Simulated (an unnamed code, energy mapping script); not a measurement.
# NaMoO2: J from the energies of magnetic orders

How strongly do the moments of NaMoO2 couple under PBE+U (2.4 eV)? The plan is to run several orders and fit a Heisenberg model.

Calculated with the unnamed code; PBE with U = 2.4 eV on Mo d, ortho-atomic projectors, anderson mixing with step 0.5, cutoff 350 eV; plane waves, U on orthogonalised atomic orbitals unless named otherwise, collinear spin, no spin–orbit coupling.

This is a report of a sequence of runs, with most program output left out.

## (1) Set-up

Symmetry: R-3m, No. 166, trigonal system. Conventional cell: a = 3.234 Å, b = 3.234 Å, c = 15.658 Å, α = 90.00°, β = 90.00°, γ = 120.00°. Nearest to Na lie 6 O at 2.42 Å. Nearest to Mo lie 6 O at 2.15 Å. Nearest to O lie 3 Mo at 2.15 Å and 3 Na at 2.42 Å. Farther neighbours and most contacts between anions are not listed.

As a file:

```cif
data_structure
_symmetry_space_group_name_H-M 'P 1'
_symmetry_Int_Tables_number 1
_cell_length_a 5.5432
_cell_length_b 5.5432
_cell_length_c 5.5432
_cell_angle_alpha 33.916
_cell_angle_beta 33.916
_cell_angle_gamma 33.916
_cell_volume 47.26
loop_
_atom_site_label
_atom_site_type_symbol
_atom_site_fract_x
_atom_site_fract_y
_atom_site_fract_z
_atom_site_occupancy
Na1 Na 0.50000 0.50000 0.50000 1
Mo2 Mo 0.00000 0.00000 0.00000 1
O3 O 0.26510 0.26510 0.26510 1
O4 O 0.73490 0.73490 0.73490 1
```

The cell comes from a database of computed structures, and need not be the one that the compound takes in experiment.

A Hubbard U penalises fractional filling of the shell. It raises the cost of virtual hops to the neighbours, so couplings that rest on such hops usually weaken. Settings are also changed on purpose: anderson mixing with step 0.5, cutoff 350 eV.

## (2) A run to fix the orbital filling

A corrected shell can settle in several orbital fillings. One parallel run, with an occupation width a fifth wider than the orders use, therefore is to supply the occupation matrices. All orders start from them.

File input.yaml:

```yaml
crystal:
  lattice:
    - [1.616775398, 0.933445711, 5.21931681]
    - [-1.616775398, 0.933445711, 5.21931681]
    - [0.0, -1.866891423, 5.21931681]
  atoms:
    - { symbol: Na, position: [0.5, 0.5, 0.5] }
    - { symbol: Mo, position: [0.0, 0.0, 0.0], spin: 2.0 }
    - { symbol: O, position: [0.26510395, 0.26510395, 0.26510395] }
    - { symbol: O, position: [0.73489605, 0.73489605, 0.73489605] }
magnetization:
  spin_polarized: true
kpoints:
  mp_grid: { grid: [9, 9, 9] }
hamiltonian:
  xc: pbe
  hubbard:
    sites: [{ species: Mo, l: d, u_eff: 2.4 }]
    projectors: ortho-atomic
scf:
  occupations: { method: fermi_dirac, width: 0.06 }
  mixing: { algorithm: anderson, beta: 0.5 }
output:
  eigenvalues: true
basis:
  ecutwfc: 350.0
```

Started as:

```bash
$ dft run input.yaml --threads 4 --pin off --max-ram 8192MiB --backend cpu --events-out ev --progress --plain --runs-dir out
```

The job ended after 2.9 s (4 threads of Arm Neoverse V2, shared host; peak memory 0.4 GiB).

Residual by cycle:

cycle, log10 residual and a bar from the least value:
```
        1        1.1 ##############################
        2        0.3 ###########################
        4       -0.7 ########################
        5       -1.5 #####################
        6       -1.8 ####################
        8       -2.5 ##################
        9       -3.0 ################
       11       -4.6 ###########
       12       -5.4 ########
       13       -6.1 ######
       15       -7.0 ###
       16       -7.8
```

The run finished with changed settings (mix = ["anderson", 0.5] and ecut = 350); it serves as a test.

## (3) Run 1 (parallel; cell A, 8 atoms)

Each cell gets its own parallel run on the same mesh, so that most of the mesh error cancels in the differences.

File input.yaml:

```yaml
crystal:
  lattice:
    - [1.616775398, -2.800337134, 0.0]
    - [1.616775398, 0.933445711, 5.21931681]
    - [-4.850326194, -2.800337134, 0.0]
  atoms:
    - { symbol: Na, position: [0.5, 0.5, 0.0] }
    - { symbol: Na, position: [0.0, 0.5, 0.5] }
    - { symbol: Mo, position: [0.5, 0.0, 0.5], spin: 2.0 }
    - { symbol: Mo, position: [0.0, 0.0, 0.0], spin: 2.0 }
    - { symbol: O, position: [0.5, 0.79531185, 0.76510395] }
    - { symbol: O, position: [0.0, 0.79531185, 0.26510395] }
    - { symbol: O, position: [0.5, 0.20468815, 0.23489605] }
    - { symbol: O, position: [0.0, 0.20468815, 0.73489605] }
magnetization:
  spin_polarized: true
kpoints:
  mp_grid: { grid: [8, 5, 5] }
hamiltonian:
  xc: pbe
  hubbard:
    sites:
      - { species: Mo, l: d, u_eff: 2.4 }
      - { site: 2, l: d, u_eff: 2.4, starting_ns: [{ spin: up, occupation_matrix: mo2_major }, { spin: down, occupation_matrix: mo2_minor }] }
      - { site: 3, l: d, u_eff: 2.4, starting_ns: [{ spin: up, occupation_matrix: mo2_major }, { spin: down, occupation_matrix: mo2_minor }] }
    projectors: ortho-atomic
    occupation_matrices:
      mo2_major:
        matrix:
          - [0.987, 0.0, 0.0, 0.0, 0.0]
          - [0.0, 0.604, 0.0, 0.0, 0.331]
          - [0.0, 0.0, 0.604, 0.331, 0.0]
          - [0.0, 0.0, 0.331, 0.712, 0.0]
          - [0.0, 0.331, 0.0, 0.0, 0.712]
      mo2_minor:
        matrix:
          - [0.112, 0.0, 0.0, 0.0, 0.0]
          - [0.0, 0.198, 0.0, 0.0, -0.072]
          - [0.0, 0.0, 0.198, -0.072, 0.0]
          - [0.0, 0.0, -0.072, 0.185, 0.0]
          - [0.0, -0.072, 0.0, 0.0, 0.185]
scf:
  occupations: { method: fermi_dirac, width: 0.05 }
  mixing: { algorithm: anderson, beta: 0.5 }
output:
  eigenvalues: true
basis:
  ecutwfc: 350.0
```

Elapsed: 8.6 s, on 4 threads; peak memory 0.61 GiB; 33 s of CPU time.

The run ends ferromagnetic.

## (4) Run 2 (compensated +−; cell A, 8 atoms)

This order reverses 4 of the 6 neighbours at 3.23 Å, 4 of the 6 neighbours at 5.54 Å and 4 of the 6 neighbours at 5.60 Å, counted for an average magnetic atom.

Changes to input.yaml since step 3:

```diff
@@ -9,3 +9,3 @@
     - { symbol: Mo, position: [0.5, 0.0, 0.5], spin: 2.0 }
-    - { symbol: Mo, position: [0.0, 0.0, 0.0], spin: 2.0 }
+    - { symbol: Mo, position: [0.0, 0.0, 0.0], spin: -2.0 }
     - { symbol: O, position: [0.5, 0.79531185, 0.76510395] }
@@ -24,3 +24,3 @@
       - { site: 2, l: d, u_eff: 2.4, starting_ns: [{ spin: up, occupation_matrix: mo2_major }, { spin: down, occupation_matrix: mo2_minor }] }
-      - { site: 3, l: d, u_eff: 2.4, starting_ns: [{ spin: up, occupation_matrix: mo2_major }, { spin: down, occupation_matrix: mo2_minor }] }
+      - { site: 3, l: d, u_eff: 2.4, starting_ns: [{ spin: up, occupation_matrix: mo2_minor }, { spin: down, occupation_matrix: mo2_major }] }
     projectors: ortho-atomic
```

The job ended after 3.9 s (4 threads; peak memory 0.6 GiB).

The run ends antiferromagnetic, 108.68 meV a magnetic atom below the parallel order of its cell.

## (5) Run 3 (parallel; cell B, 8 atoms)

The parallel order again, as the reference for this cell.

This run holds the same structure in another cell (b 5.543 → 3.234 Å, c 5.601 → 10.604 Å, α 109.7 → 81.2°, β 90.0 → 81.2°, γ 90.0 → 60.0°).

File input.yaml:

```yaml
crystal:
  lattice:
    - [1.616775398, -2.800337134, 0.0]
    - [3.233550796, 0.0, 0.0]
    - [1.616775398, -0.933445712, 10.43863362]
  atoms:
    - { symbol: Na, position: [0.75, 0.75, 0.75] }
    - { symbol: Na, position: [0.25, 0.25, 0.25] }
    - { symbol: Mo, position: [0.0, 0.0, 0.0], spin: 2.0 }
    - { symbol: Mo, position: [0.5, 0.5, 0.5], spin: 2.0 }
    - { symbol: O, position: [0.867448025, 0.867448025, 0.397655925] }
    - { symbol: O, position: [0.367448025, 0.367448025, 0.897655925] }
    - { symbol: O, position: [0.632551975, 0.632551975, 0.102344075] }
    - { symbol: O, position: [0.132551975, 0.132551975, 0.602344075] }
magnetization:
  spin_polarized: true
kpoints:
  mp_grid: { grid: [9, 9, 9] }
hamiltonian:
  xc: pbe
  hubbard:
    sites:
      - { species: Mo, l: d, u_eff: 2.4 }
      - { site: 2, l: d, u_eff: 2.4, starting_ns: [{ spin: up, occupation_matrix: mo2_major }, { spin: down, occupation_matrix: mo2_minor }] }
      - { site: 3, l: d, u_eff: 2.4, starting_ns: [{ spin: up, occupation_matrix: mo2_major }, { spin: down, occupation_matrix: mo2_minor }] }
    projectors: ortho-atomic
    occupation_matrices:
      mo2_major:
        matrix:
          - [0.987, 0.0, 0.0, 0.0, 0.0]
          - [0.0, 0.604, 0.0, 0.0, 0.331]
          - [0.0, 0.0, 0.604, 0.331, 0.0]
          - [0.0, 0.0, 0.331, 0.712, 0.0]
          - [0.0, 0.331, 0.0, 0.0, 0.712]
      mo2_minor:
        matrix:
          - [0.112, 0.0, 0.0, 0.0, 0.0]
          - [0.0, 0.198, 0.0, 0.0, -0.072]
          - [0.0, 0.0, 0.198, -0.072, 0.0]
          - [0.0, 0.0, -0.072, 0.185, 0.0]
          - [0.0, -0.072, 0.0, 0.0, 0.185]
scf:
  occupations: { method: fermi_dirac, width: 0.05 }
  mixing: { algorithm: anderson, beta: 0.5 }
output:
  eigenvalues: true
basis:
  ecutwfc: 350.0
```

It took 11 s on 4 threads; peak memory 0.7 GiB; 44 s of CPU time.

The run ends ferromagnetic. For each magnetic atom its energy differs from the parallel run of the first cell by -0.89 meV, an error that one common reference would have brought in.

## (6) Run 4 (compensated +−; cell B, 8 atoms)

This order reverses 0 of the 6 neighbours at 3.23 Å, 6 of the 6 neighbours at 5.54 Å and 0 of the 6 neighbours at 5.60 Å, counted for an average magnetic atom.

Changes to input.yaml since step 5:

```diff
@@ -9,3 +9,3 @@
     - { symbol: Mo, position: [0.0, 0.0, 0.0], spin: 2.0 }
-    - { symbol: Mo, position: [0.5, 0.5, 0.5], spin: 2.0 }
+    - { symbol: Mo, position: [0.5, 0.5, 0.5], spin: -2.0 }
     - { symbol: O, position: [0.867448025, 0.867448025, 0.397655925] }
@@ -24,3 +24,3 @@
       - { site: 2, l: d, u_eff: 2.4, starting_ns: [{ spin: up, occupation_matrix: mo2_major }, { spin: down, occupation_matrix: mo2_minor }] }
-      - { site: 3, l: d, u_eff: 2.4, starting_ns: [{ spin: up, occupation_matrix: mo2_major }, { spin: down, occupation_matrix: mo2_minor }] }
+      - { site: 3, l: d, u_eff: 2.4, starting_ns: [{ spin: up, occupation_matrix: mo2_minor }, { spin: down, occupation_matrix: mo2_major }] }
     projectors: ortho-atomic
```

Wall time 5 s (4 threads); peak memory 0.67 GiB; 19 s of CPU time.

The run ends antiferromagnetic, 2.36 meV a magnetic atom below the parallel order of its cell.

## (7) Run 5 (parallel; cell C, 12 atoms)

A new cell needs its own zero of energy.

File input.yaml:

```yaml
crystal:
  lattice:
    - [-3.233550796, 0.0, 0.0]
    - [-1.616775398, 0.933445711, 5.21931681]
    - [-1.616775398, 8.401011402, 0.0]
  atoms:
    - { symbol: Na, position: [0.333333333, 0.5, 0.833333333] }
    - { symbol: Na, position: [0.666666667, 0.5, 0.166666667] }
    - { symbol: Na, position: [0.0, 0.5, 0.5] }
    - { symbol: Mo, position: [0.0, 0.0, 0.0], spin: 2.0 }
    - { symbol: Mo, position: [0.333333333, 0.0, 0.333333333], spin: 2.0 }
    - { symbol: Mo, position: [0.666666667, 0.0, 0.666666667], spin: 2.0 }
    - { symbol: O, position: [0.646528067, 0.79531185, 0.911632017] }
    - { symbol: O, position: [0.9798614, 0.79531185, 0.24496535] }
    - { symbol: O, position: [0.313194733, 0.79531185, 0.578298683] }
    - { symbol: O, position: [0.0201386, 0.20468815, 0.75503465] }
    - { symbol: O, position: [0.353471933, 0.20468815, 0.088367983] }
    - { symbol: O, position: [0.686805267, 0.20468815, 0.421701317] }
magnetization:
  spin_polarized: true
kpoints:
  mp_grid: { grid: [8, 8, 8] }
hamiltonian:
  xc: pbe
  hubbard:
    sites:
      - { species: Mo, l: d, u_eff: 2.4 }
      - { site: 3, l: d, u_eff: 2.4, starting_ns: [{ spin: up, occupation_matrix: mo2_major }, { spin: down, occupation_matrix: mo2_minor }] }
      - { site: 4, l: d, u_eff: 2.4, starting_ns: [{ spin: up, occupation_matrix: mo2_major }, { spin: down, occupation_matrix: mo2_minor }] }
      - { site: 5, l: d, u_eff: 2.4, starting_ns: [{ spin: up, occupation_matrix: mo2_major }, { spin: down, occupation_matrix: mo2_minor }] }
    projectors: ortho-atomic
    occupation_matrices:
      mo2_major:
        matrix:
          - [0.987, 0.0, 0.0, 0.0, 0.0]
          - [0.0, 0.604, 0.0, 0.0, 0.331]
          - [0.0, 0.0, 0.604, 0.331, 0.0]
          - [0.0, 0.0, 0.331, 0.712, 0.0]
          - [0.0, 0.331, 0.0, 0.0, 0.712]
      mo2_minor:
        matrix:
          - [0.112, 0.0, 0.0, 0.0, 0.0]
          - [0.0, 0.198, 0.0, 0.0, -0.072]
          - [0.0, 0.0, 0.198, -0.072, 0.0]
          - [0.0, 0.0, -0.072, 0.185, 0.0]
          - [0.0, -0.072, 0.0, 0.0, 0.185]
scf:
  occupations: { method: fermi_dirac, width: 0.05 }
  mixing: { algorithm: anderson, beta: 0.5 }
output:
  eigenvalues: true
basis:
  ecutwfc: 350.0
```

Wall time 55 s (4 threads); peak memory 1.8 GiB.

The run ends ferromagnetic. For each magnetic atom its energy differs from the parallel run of the first cell by -0.26 meV, an error that one common reference would have brought in.

## (8) Run 6 (uncompensated ++−; cell C, 12 atoms)

This order reverses 2.67 of the 6 neighbours at 3.23 Å, 1.33 of the 6 neighbours at 5.54 Å and 4 of the 6 neighbours at 5.60 Å, counted for an average magnetic atom.

Changes to input.yaml since step 7:

```diff
@@ -11,3 +11,3 @@
     - { symbol: Mo, position: [0.333333333, 0.0, 0.333333333], spin: 2.0 }
-    - { symbol: Mo, position: [0.666666667, 0.0, 0.666666667], spin: 2.0 }
+    - { symbol: Mo, position: [0.666666667, 0.0, 0.666666667], spin: -2.0 }
     - { symbol: O, position: [0.646528067, 0.79531185, 0.911632017] }
@@ -29,3 +29,3 @@
       - { site: 4, l: d, u_eff: 2.4, starting_ns: [{ spin: up, occupation_matrix: mo2_major }, { spin: down, occupation_matrix: mo2_minor }] }
-      - { site: 5, l: d, u_eff: 2.4, starting_ns: [{ spin: up, occupation_matrix: mo2_major }, { spin: down, occupation_matrix: mo2_minor }] }
+      - { site: 5, l: d, u_eff: 2.4, starting_ns: [{ spin: up, occupation_matrix: mo2_minor }, { spin: down, occupation_matrix: mo2_major }] }
     projectors: ortho-atomic
```

It took 53 s on 4 threads; peak memory 1.8 GiB.

The run ends ferrimagnetic, 73.97 meV a magnetic atom below the parallel order of its cell.

## (9) Order 7: parallel, cell D of 8 atoms

File input.yaml:

```yaml
crystal:
  lattice:
    - [3.233550796, 0.0, 0.0]
    - [-1.616775398, 0.933445711, 5.21931681]
    - [0.0, -5.600674268, 0.0]
  atoms:
    - { symbol: Na, position: [0.25, 0.5, 0.75] }
    - { symbol: Na, position: [0.75, 0.5, 0.25] }
    - { symbol: Mo, position: [0.5, 0.0, 0.5], spin: 2.0 }
    - { symbol: Mo, position: [0.0, 0.0, 0.0], spin: 2.0 }
    - { symbol: O, position: [0.897655925, 0.79531185, 0.632551975] }
    - { symbol: O, position: [0.397655925, 0.79531185, 0.132551975] }
    - { symbol: O, position: [0.602344075, 0.20468815, 0.867448025] }
    - { symbol: O, position: [0.102344075, 0.20468815, 0.367448025] }
magnetization:
  spin_polarized: true
kpoints:
  mp_grid: { grid: [8, 8, 5] }
hamiltonian:
  xc: pbe
  hubbard:
    sites:
      - { species: Mo, l: d, u_eff: 2.4 }
      - { site: 2, l: d, u_eff: 2.4, starting_ns: [{ spin: up, occupation_matrix: mo2_major }, { spin: down, occupation_matrix: mo2_minor }] }
      - { site: 3, l: d, u_eff: 2.4, starting_ns: [{ spin: up, occupation_matrix: mo2_major }, { spin: down, occupation_matrix: mo2_minor }] }
    projectors: ortho-atomic
    occupation_matrices:
      mo2_major:
        matrix:
          - [0.987, 0.0, 0.0, 0.0, 0.0]
          - [0.0, 0.604, 0.0, 0.0, 0.331]
          - [0.0, 0.0, 0.604, 0.331, 0.0]
          - [0.0, 0.0, 0.331, 0.712, 0.0]
          - [0.0, 0.331, 0.0, 0.0, 0.712]
      mo2_minor:
        matrix:
          - [0.112, 0.0, 0.0, 0.0, 0.0]
          - [0.0, 0.198, 0.0, 0.0, -0.072]
          - [0.0, 0.0, 0.198, -0.072, 0.0]
          - [0.0, 0.0, -0.072, 0.185, 0.0]
          - [0.0, -0.072, 0.0, 0.0, 0.185]
scf:
  occupations: { method: fermi_dirac, width: 0.05 }
  mixing: { algorithm: anderson, beta: 0.5 }
output:
  eigenvalues: true
basis:
  ecutwfc: 350.0
```

The job ended after 12 s (4 threads; peak memory 0.74 GiB; 46 s of CPU time).

The run ends ferromagnetic. For each magnetic atom its energy differs from the parallel run of the first cell by -0.55 meV, an error that one common reference would have brought in.

(Continued in part 2 of 2.)

[Logs and program files are shortened in this print: banners, set-up blocks, solver, clock and traceback lines can be left out without a mark of their own.]

[Logs are printed without paths, hosts, clocks, repeated set-up lines and the standing remarks that a program may print on its own settings, such as how far it seeks lower states.]

[Hosts, paths, dates, database ids (printed as entryN), source tags and the programs' standing remarks are cut or masked in the printed files.]

[Where a cell is said to come from a database of computed structures, the database is the Materials Project.]
